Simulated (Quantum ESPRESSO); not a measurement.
## TbSb: parallel and opposed starts: run 1, typed as ferro +

Quantum ESPRESSO 7.5; PBE with U = 6 eV on Tb f (atomic projectors); plane waves with SSSP 1.3 efficiency PBE potentials, no spin-orbit coupling.

The signs are those of the starting moments on the seeded atoms, the atoms that are given a moment.

pw.in

```
&CONTROL
  calculation = 'scf'
  prefix = 'pwscf'
  outdir = './tmp'
  pseudo_dir = './pseudo'
  disk_io = 'nowf'
/
&SYSTEM
  ibrav = 0
  nat = 2
  ntyp = 2
  ecutwfc = 50
  ecutrho = 400
  nbnd = 27
  occupations = 'smearing'
  smearing = 'fd'
  degauss = 0.00734986
  nspin = 2
  starting_magnetization(1) = 0.3158
  starting_magnetization(2) = 0
/
&ELECTRONS
  conv_thr = 4d-09
  electron_maxstep = 150
  mixing_beta = 0.3
/
ATOMIC_SPECIES
Tb    158.9254 Tb.paw.z_19.atompaw.wentzcovitch.v1.2.upf
Sb    121.7600 sb_pbe_v1.4.uspp.F.UPF
CELL_PARAMETERS bohr
   0.0000000000    5.8298050945    5.8298050945
   5.8298050945    0.0000000000    5.8298050945
   5.8298050945    5.8298050945    0.0000000000
ATOMIC_POSITIONS crystal
Tb      0.5000000000    0.5000000000    0.5000000000
Sb      0.0000000000    0.0000000000    0.0000000000
K_POINTS automatic
8 8 8 0 0 0
HUBBARD {atomic}
U Tb-4f 6.0000
```

The run is started by

```sh
$ OMP_NUM_THREADS=1 mpirun -n 4 pw.x -nk 4 -in pw.in > pw.out
```

Before running it: what should come out for the spin moment in the atom's sphere?

The site moments add up to 6.14 μB, near the cell's 6.17 μB; the rest lies between the atoms.

Spin density in the ac plane of the conventional cell at fractional y = 0.000, with atoms of Tb and Sb within 0.2 Å of it.

Valence density in the ac plane of the conventional cell at fractional y = 0.000, with atoms of Tb and Sb within 0.2 Å of it. It is the smooth field of the valence electrons, not physical close to the nuclei.

Spin moment in the atom's sphere by atom:

```tsv
atom	spin moment in the atom's sphere (μB)
Tb1	6.18
Sb2	-0.05
```

Numbers from this step:

```yaml
magnetization: 6.174 μB
absolute_magnetization: 6.286 μB
final_state: ferromagnetic
```

Ten even steps from '_' (-0.02 × 1e0 e/Å³) to '@' (9.02 × 1e0 e/Å³), each cell a mean:
```
______________--%%**..____________
________________::..______________
__________________________________
__________________________________
__________________________________
__________________________________
::______________________________..
##--__________________________..**
@@==__________________________::%%
==::____________________________--
__________________________________
__________________________________
__________________________________
__________________________________
__________________________________
______________::==--______________
______________==@@##::____________
```
Columns run along a (6.2 Å), rows up along c (6.2 Å), edges of the conventional cell, whose origin can differ from the input's. Atoms in or near the plane, at fractional coordinates: Tb at (0.50, 0.00), Tb at (0.00, 0.50), Sb at (0.00, 0.00), Sb at (0.50, 0.50).

Ten even steps from '0' (0 e/Å³) to '9' (15 e/Å³), each cell a mean:
```
73000014862000016
21000001320000001
00000000000000000
00000000000000000
00000000000000000
00000000000000000
21000000210000002
84100003751000026
95100004972000038
53000002430000014
10000000000000001
00000000000000000
00000000000000000
00000000000000000
00000000110000000
41000003541000013
94000015982000027
```
Columns run along a (6.2 Å), rows up along c (6.2 Å), edges of the conventional cell, whose origin can differ from the input's. Atoms in or near the plane, at fractional coordinates: Tb at (0.50, 0.00), Tb at (0.00, 0.50), Sb at (0.00, 0.00), Sb at (0.50, 0.50).

Wall times in the study that this comes from, which may hold more runs than are used here (Quantum ESPRESSO's pw.x, TbSb, cutoff 680.3 eV), all on 4 MPI ranks of Intel Xeon Platinum 8259CL at 2.50GHz (Skylake/Cascade Lake), shared host:

| run | level | atoms | k-mesh | wall time |
| --- | --- | --- | --- | --- |
| SCF | PBE+U, spin-polarised | 2 | 8×8×8 | 2.2 min |
| SCF (not converged) | PBE+U, spin-polarised | 4 | 8×8×4 | 32 min |
| SCF | PBE+U, spin-polarised | 4 | 8×4×8 | 22 min |
| SCF (stopped at its time limit) | PBE+U | 2 | 8×8×8 | 20 s |

[Logs and program files are shortened in this print: banners, set-up blocks, solver, clock and traceback lines can be left out without a mark of their own.]

[Logs are printed without paths, hosts, clocks, repeated set-up lines and the standing remarks that a program may print on its own settings, such as how far it seeks lower states.]

[Hosts, paths, dates, database ids (printed as entryN), source tags and the programs' standing remarks are cut or masked in the printed files.]

[Where a cell is said to come from a database of computed structures, the database is the Materials Project.]
